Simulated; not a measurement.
# PbSe (Clausthalite): spin-orbit coupling beyond the local functionals

Wanted: gaps of PbSe (Clausthalite) with and without spin-orbit coupling, with cost.

Main program and level: unnamed code; density functionals with and without spin-orbit coupling, plane waves, PAW.

## 1. Starting point

It takes space group Fm-3m (No. 225, cubic). Conventional cell: a = 6.121 Å, b = 6.121 Å, c = 6.121 Å, α = 90.00°, β = 90.00°, γ = 90.00°. Nearest to Pb lie 6 Se at 3.06 Å. Se has 6 Pb at 3.06 Å nearest. Farther neighbours and most contacts between anions are not listed.

The cell and positions come from the Crystallography Open Database and are kept as given unless a step says otherwise. Spin-orbit coupling is left out unless a step names it.

## 2. HSE06, 4×4×4 mesh

This step: DFT, HSE06, plane waves, PAW; PAW set soft_1.

input.yaml

```yaml
crystal:
  lattice:
    - [0.0, 3.06065, 3.06065]
    - [3.06065, 0.0, 3.06065]
    - [3.06065, 3.06065, 0.0]
  atoms:
    - { symbol: Pb, position: [0.0, 0.0, 0.0] }
    - { symbol: Se, position: [0.5, 0.5, 0.5] }
kpoints:
  mp_grid: { grid: [4, 4, 4] }
  band_path:
    path:
      - [0.0, 0.0, 0.0]
      - [0.5, 0.0, 0.5]
      - [0.625, 0.25, 0.625]
      - [0.375, 0.375, 0.75]
      - [0.5, 0.5, 0.5]
      - [0.5, 0.25, 0.75]
    npoints: 1
hamiltonian:
  xc: hse06
  pseudopotentials: { kind: paw, paw: { folder: soft_1 } }
scf:
  occupations: { method: fixed }
  n_extra_bands: 4
output:
  eigenvalues: true
```

The run is started by

```sh
dft run input.yaml --threads 3 --pin off --max-ram 92160MiB --backend cuda --events-out ev --progress --plain --runs-dir out --devices 1 --max-vram 13GiB
```

Numbers of over 12 decimals in the logs are rounded to 6 here.

The log of the run:

```text
scf.n_extra_bands = 4 over 15 filled bands (N_el = 30.0): the run solves 19 bands
GPUs: using 1 of 1 available (devices: 1).
Engine: dft, x86_64-unknown-linux-gnu
Pseudopotentials: kind: paw
Pseudopotential: Pb, paw, valence charge 14, recommended cutoff 420 eV (normal), soft_1/Pb.paw
Pseudopotential: Se, paw, valence charge 16, recommended cutoff 420 eV (normal), soft_1/Se.paw
Functional definition: HSE06
  parameter a = 0.25
  parameter omega = 0.11/bohr
  exchange = pbe_x - a*pbe_x_sr(omega) + a*exact_x_sr(omega)
  correlation = pbe_c
davidson cushion auto → on  (no smearing: the cushion is to keep the highest requested band from converging to the state above it; pin scf.eigensolver.cushion to override)
device memory: the entry about to start is reckoned to put 1.0 GiB on a device that reports 38.3 GiB free (of which the cap on the GPU budget leaves the run 13.0 GiB)
GPU FFT provider: cuFFT
GPU libraries: cuBLAS 13.8.2, cuFFT 12.4.0, cuSOLVER 12.3.4
Crystal: 2 atoms, lattice volume = 57.342 Å³
Basis set: ecut = 420 eV, 1139 PW (Γ)
Bands: 19, of which v1, the nominal top of the filled ones, is band 15 counted from 1 (14 counted from 0)
Symmetry: 48 space group operations
Space group: Fm-3m (ITA 225), of the structure as read, at distance tolerance 3.9e-5 Å
k-points: 8 of 64
Non-local potential: Pb, projectors of the file, l = 0: 2, l = 1: 2, l = 2: 2, l = 3: 1
Non-local potential: Se, projectors of the file, l = 0: 2, l = 1: 2, l = 2: 3, l = 3: 1
PAW form: soft (Blöchl's): semilocal exchange-correlation on the pseudo side does not see the compensation charge
PAW frozen core: Pb, regenerated for the run's functional, and the local potential with it (the file was generated under x = pbe(κ = 0.804, μ = 0.219515), c = pbe(β = 0.066725))
PAW frozen core: Se, regenerated for the run's functional, and the local potential with it (the file was generated under x = pbe(κ = 0.804, μ = 0.219515), c = pbe(β = 0.066725))
PAW one-centre angular grid: Pb, 590 points (default); XC on 64 Gauss nodes
PAW one-centre angular grid: Se, 590 points (default); XC on 64 Gauss nodes
Initial density: superposition of atomic densities (chi_scale 0.1, normalization cell, long waves kept (reshape's long-wave potential 0.00 eV rms))
Initial wavefunctions: pseudopotential atomic-orbital guess
GPU buffer pool allocated for 27000 grid points (all kernels)
GPU transforms: local potential and band sums: pruned to the plane-wave sphere, on 30×30×30
Functional: x = pbe(κ = 0.804, μ = 0.219515), c = pbe(β = 0.066725), warm-up for x = pbe(κ = 0.804, μ = 0.219515) + 0.25 (exact − pbe) at short range (hse, ω = 0.207870 Å⁻¹), c = pbe(β = 0.066725); HSE06 as pw.x's `hse` composes it (authors' and Libxc's form: `xc: wpbeh`)
[...]
Exchange kernel: α = 0.2500, screened, ω = 0.2079 Å⁻¹, Wigner–Seitz truncation, v(0) = 1035.9106 eV·Å³, q-mesh 4×4×4, nearest image of the exchange supercell L = 17.31 Å, pair-density grid 18×18×18, without the augmentation charges, whose exchange is taken in its separable form by FFT convolution over the k-point mesh (sized by the pseudopotential files, 24×24×24 at the most), smooth part of the exact exchange by density-matrix convolution in up to 1.40 GiB of GPU memory as planned if the GPU has room (build and FFT work areas not counted)
Frozen-core exchange: fock
SCF iter   1: F=—  HF=-17384.016718 eV  |F-HF|=—  |Δ(HF+E_count)|=         —  Δρ=4.08e-5  dr2=6.97e-7  ethr=7.33e-7  ⟨swp⟩=2.2  Hψ=338  notcnv=0
preconditioner: auto → none  [insulator: Δε(μ)=0.703 eV  Ē_g=17.162 eV  n_scr=14 (ndim 8)  ℏωp=21.9 eV  f_vac=0.019]
SCF iter   2: F=—  HF=-17384.016718 eV  |F-HF|=—  |Δ(HF+E_count)|=   6.72e-7  Δρ=2.53e-5  dr2=2.17e-7  ethr=1.99e-9  ⟨swp⟩=4.4  Hψ=597  notcnv=0
SCF iter   3: F=—  HF=-17384.016718 eV  |F-HF|=—  |Δ(HF+E_count)|=   1.14e-8  Δρ=1.07e-5  dr2=1.12e-7  ethr=3.87e-10  ⟨swp⟩=2.0  Hψ=336  notcnv=0
SCF iter   4: F=-17384.016719 eV  HF=-17384.016719 eV  |F-HF|=4.56e-8  |Δ(HF+E_count)|=   4.31e-7  Δρ=8.80e-6  dr2=6.09e-8  ethr=6.29e-11  ⟨swp⟩=4.5  Hψ=581  notcnv=0
SCF 3 converged in 4 iterations: F = -17384.016719 eV  dr2 = 6.09e-8
hybrid outer 2: dexx = +4.936e-7 eV, tail = 1.36e-7 eV, Δε = 3.15e-3 eV (about 2.91e-4 eV left of the loop's levels)
device memory: the entry about to start is reckoned to put 0.4 GiB on a device that reports 39.3 GiB free (of which the cap on the GPU budget leaves the run 13.0 GiB)
NSCF: frozen V_eff on 6 k-points
hybrid SCF converged: 2 outer / 9 inner (+6 warm-up), last move |dexx| = 4.94e-7 eV, tail = 1.36e-7 eV
Stability not checked: this state was not tested for a lower state beside it, because the functional holds exact exchange (a hybrid, or Hartree-Fock), whose exchange loop this test does not read (fock_operator; see scf.lower_state_search)
Free energy (F): -17384.016719 eV
Frozen-core exchange: fock
Harris-Foulkes:  -17384.016719 eV  (|F-HF|=4.56e-8)
Internal energy: -17384.016719 eV  (E = F + TS)
E sigma→0 (E₀):  -17384.016719 eV
Fermi energy:    8.684074 eV
--- Per-component energies (eV) ---
  E_band       = -498.704018
  E_kinetic    = 401.793371
  E_local      = -3718.584629  (includes V_loc(G=0)·N_el)
  E_nonlocal   = -50.283570
  E_hartree    = 1812.223112
  E_xc         = -233.847360
  E_vxc        = -183.708032  (∫ρ·V_xc dr)
  E_exx        = -99.575683  (= α·E_x^exact, valence–valence)
  E_paw        = -12483.294116  (= ΣΔE_a)
  E_vpaw       = -373.225925  (= ΣTr[D̂ρ^β])
  E_aug_tail   = -0.000374  (compensation charges beyond the density's cutoff)
  E_ewald      = -3011.707258
  E_core_change = -0.740212  (= ΣΔE_core)
  E_smearing   = -0.000000  (= −TS)
  E_closure    = -0.000000  (closes the sum)
  Σ components = -17384.016719   (vs F -17384.016719, Δ=-3.64e-12)
--- Band table (eV; the first three rows and the last of 8) ---
  k-point 0: bands = [... 11 lower, 2.0379, 6.4873, 6.4873, 6.4873, 14.1568, 14.1568, 14.1568, 15.8339]
  k-point 1: bands = [... 11 lower, 0.4946, 6.6592, 6.6592, 7.5516, 11.3441, 12.1503, 12.1503, 15.8546]
  k-point 2: bands = [... 11 lower, -0.9447, 6.9093, 6.9093, 8.6841, 9.3870, 10.8389, 10.8389, 18.0000]
  k-point 7: bands = [... 11 lower, -0.0010, 3.9080, 3.9080, 7.7256, 11.0879, 14.3316, 14.3316, 17.2287]
```

Wall time 18 s (1 × NVIDIA H100 80GB HBM3 (shared by 6 runs) with 3 threads of AMD EPYC 7R13 (Zen 3), shared host); peak memory 1 GiB; 19 s of CPU time.

The column dr2 measures how far the density is from self-consistency, as an energy; F and HF (Harris–Foulkes) agree once it is small.

This step gave:

| Quantity | Value |
| --- | --- |
| gap | 0.7029 eV |
| valence top at | L |
| conduction bottom at | L |
| least direct gap | 0.7029 eV |
| exact-exchange fraction | 0.25 |

The gap is direct, at (0.500, 0.500, 0.500).

## 3. HSE06+SOC, 4×4×4 mesh

The many-body steps leave out spin-orbit coupling, so its effect is taken from a two-component run, with twice the bands.

This step: DFT, HSE06 with spin-orbit coupling, plane waves, PAW; PAW set soft_1.

input.yaml, the sections that differ from step 2:

```yaml
hamiltonian:
  xc: hse06
  pseudopotentials: { kind: paw_fr, paw: { folder: soft_1 } }
scf:
  occupations: { method: fermi_dirac, width: 0.02 }
  n_extra_bands: 8
magnetization:
  noncollinear: true
  spin_orbit: true
# crystal, kpoints, output: as in step 2
```

The log of the run:

```text
[...]
GPUs: using 1 of 1 available (devices: 1).
[...]
non-collinear run that drives no moment, with spin-orbit: no starting moment large enough to seed its density (crystal.atoms[].spin), no starting occupations that ask for one, no magnetisation constraint and no magnetic field, so the semilocal B_xc is pinned to zero
[...]
GPU FFT provider: cuFFT
GPU libraries: cuBLAS 13.8.2, cuFFT 12.4.0, cuSOLVER 12.3.4
Crystal: 2 atoms, lattice volume = 57.342 Å³
Basis set: ecut = 420 eV, 1139 PW (Γ)
Bands: 38, of which v1, the nominal top of the filled ones, is band 30 counted from 1 (29 counted from 0)
Symmetry: 48 space group operations + 48 with time reversal
[...]
k-points: 8 of 64
Projection manifold: j_resolved (fully-relativistic pseudo-atomic orbitals)
[...]
GPU buffer pool allocated for 27000 grid points (all kernels)
[...]
SCF iter   1: F=—  HF=-17417.813288 eV  |F-HF|=—  |Δ(HF+E_count)|=         —  Δρ=1.81e-2  dr2=2.52e-1  dr2_m=0.00e0 (ungated)  ethr=8.46e-4  |M|=0.00e0 ∫|m|=0.00e0 μB  |m|>n=0.0e0 m-floor=0.0e0 τ_xc=0.0e0  β_m=0.30  ⟨swp⟩=6.5  Hψ=1738  notcnv=0
[...]
spin=Noncollinear: Kerker preconditioning applied to the charge; magnetization (m_x, m_y, m_z) channels mix plain (no charge-response kernel on spin).
SCF iter   2: F=—  HF=-17417.788032 eV  |F-HF|=—  |Δ(HF+E_count)|=   2.53e-2  Δρ=1.35e-2  dr2=1.39e-1  dr2_m=0.00e0 (ungated)  ethr=8.40e-4  |M|=0.00e0 ∫|m|=0.00e0 μB  |m|>n=0.0e0 m-floor=0.0e0 τ_xc=0.0e0  β_m=0.65  ⟨swp⟩=2.0  Hψ=608  notcnv=0
[...]
SCF iter   6: F=-17417.768062 eV  HF=-17417.768064 eV  |F-HF|=1.92e-6  |Δ(HF+E_count)|=   1.81e-6  Δρ=5.27e-5  dr2=2.17e-6  dr2_m=0.00e0 (ungated)  ethr=4.03e-8  |M|=0.00e0 ∫|m|=0.00e0 μB  |m|>n=0.0e0 m-floor=0.0e0 τ_xc=0.0e0  ⟨swp⟩=3.8  Hψ=756  notcnv=0
SCF 1 stopped early in 6 iterations: F = -17417.768062 eV  dr2 = 2.17e-6
[...]
GPU FFT provider: cuFFT
GPU libraries: cuBLAS 13.8.2, cuFFT 12.4.0, cuSOLVER 12.3.4
Projection manifold: j_resolved (fully-relativistic pseudo-atomic orbitals)
[...]
GPU buffer pool allocated for 27000 grid points (all kernels)
[...]
Frozen-core exchange: fock
SCF iter   1: F=—  HF=-17393.755334 eV  |F-HF|=—  |Δ(HF+E_count)|=         —  Δρ=5.64e-3  dr2=2.37e-2  dr2_m=0.00e0 (ungated)  ethr=7.24e-8  |M|=0.00e0 ∫|m|=0.00e0 μB  |m|>n=0.0e0 m-floor=0.0e0 τ_xc=0.0e0  β_m=0.30  ⟨swp⟩=9.1  Hψ=1692  notcnv=0
[...]
SCF iter   9: F=-17393.751695 eV  HF=-17393.751695 eV  |F-HF|=2.91e-8  |Δ(HF+E_count)|=   1.46e-7  Δρ=6.54e-6  dr2=1.80e-8  dr2_m=0.00e0 (ungated)  ethr=1.13e-9  |M|=0.00e0 ∫|m|=0.00e0 μB  |m|>n=0.0e0 m-floor=0.0e0 τ_xc=0.0e0  ⟨swp⟩=3.6  Hψ=722  notcnv=0
SCF 2 converged in 9 iterations: F = -17393.751695 eV  dr2 = 1.80e-8
hybrid outer 1: dexx = +1.137e-2 eV, tail = 6.46e-3 eV
GPU FFT provider: cuFFT
GPU libraries: cuBLAS 13.8.2, cuFFT 12.4.0, cuSOLVER 12.3.4
Projection manifold: j_resolved (fully-relativistic pseudo-atomic orbitals)
GPU buffer pool allocated for 27000 grid points (all kernels)
[...]
Frozen-core exchange: fock
[...]
SCF 3 stopped early in 5 iterations: F = -17393.758040 eV  dr2 = 5.41e-5
[...]
GPU FFT provider: cuFFT
GPU libraries: cuBLAS 13.8.2, cuFFT 12.4.0, cuSOLVER 12.3.4
Projection manifold: j_resolved (fully-relativistic pseudo-atomic orbitals)
GPU buffer pool allocated for 27000 grid points (all kernels)
[...]
Frozen-core exchange: fock
[...]
eigensolver tolerance schedule: the retry pair's looser diagonalisation over-reported the residual by 0.45 of it (diagonalisation noise at 0.45 of the residual, at the tolerance the schedule requests for it); recorded, not acted on — ethr = c·dr2/N_el stays at c = 1.0e-1
[...]
SCF 4 converged in 6 iterations: F = -17393.758259 eV  dr2 = 7.29e-11
[...]
GPU FFT provider: cuFFT
GPU libraries: cuBLAS 13.8.2, cuFFT 12.4.0, cuSOLVER 12.3.4
Projection manifold: j_resolved (fully-relativistic pseudo-atomic orbitals)
GPU buffer pool allocated for 27000 grid points (all kernels)
[...]
Frozen-core exchange: fock
[...]
SCF 5 converged in 2 iterations: F = -17393.758259 eV  dr2 = 6.91e-11
[...]
NSCF: frozen V_eff on 6 k-points
[...]
Magnetization: |M| = 0.0000 μB,  M = (+0.0000, +0.0000, +0.0000) μB
Absolute magnetization: 0.0000 μB (∫|m|)
  site 0: m = (+0.0000, +0.0000, +0.0000) μB, |m| = 0.0000 μB  (R = 1.26 Å)
  site 1: m = (+0.0000, +0.0000, +0.0000) μB, |m| = 0.0000 μB  (R = 1.26 Å)
Free energy (F): -17393.758259 eV
Frozen-core exchange: fock
[...]
Internal energy: -17393.757626 eV  (E = F + TS)
E sigma→0 (E₀):  -17393.757943 eV
Entropy (-TS):   -0.000633 eV (-0.317 meV/atom)
Fermi energy:    8.772095 eV
[...]
--- Band table (eV; the first three rows and the last of 8) ---
  k-point 0: bands = [... 26 lower, 6.6585, 6.6585, 6.6585, 6.6585, 12.4113, 12.4113, 14.8576, 14.8576, ... 4 higher]
  k-point 1: bands = [... 26 lower, 6.7952, 6.7952, 7.5643, 7.5643, 10.5828, 10.5828, 12.0523, 12.0523, ... 4 higher]
  k-point 2: bands = [... 26 lower, 6.9933, 6.9933, 8.7009, 8.7009, 8.8433, 8.8433, 10.4815, 10.4815, ... 4 higher]
  k-point 7: bands = [... 26 lower, 3.9459, 3.9459, 7.6980, 7.6980, 10.8301, 10.8301, 14.2357, 14.2357, ... 4 higher]
```

It took 39 s on 1 × NVIDIA H100 80GB HBM3 (shared by 6 runs) with 3 threads; peak memory 1.4 GiB; 60 s of CPU time.

This step gave:

```
gap                     : 0.1423 eV
valence top at          : L
conduction bottom at    : L
least direct gap        : 0.1423 eV
exact-exchange fraction : 0.25
```

The gap by band count is 0.14 eV. The coupling has all but closed it or inverted the bands, so the difference from HSE06 may be no measure of the shift.

## 4. Together

Times are wall times on 1 × NVIDIA H100 80GB HBM3 (shared by 6 runs) with 3 threads of AMD EPYC 7R13 (Zen 3), shared host, good to a factor of about two.

```csv
level,gap (eV),with coupling (eV),change (eV),time,with coupling
HSE06,0.70,0.14,−0.56,18 s,39 s
```

## 5. Outcome

```
HSE06     : 0.70 eV
HSE06+SOC : 0.14 eV
```

Spin-orbit coupling changes the gap by −0.56 eV and the least direct gap by −0.56 eV. With so narrow a gap beside heavy atoms the bands may invert, and the change is then no simple shift.

[Paths, hosts, dates, memory and timing lines, banners, echoed tables and standing remarks are left out of the program output.]

[Logs are printed without paths, hosts, clocks, repeated set-up lines and the standing remarks that a program may print on its own settings, such as how far it seeks lower states.]

[Runs of the session that timed out or met a known fault of the program may be left out.]

[Cells called generated may have been cut or substituted from an entry of the Crystallography Open Database or the Materials Project.]

[Hosts, paths, dates, database ids (printed as entryN), source tags and the programs' standing remarks are cut or masked in the printed files.]
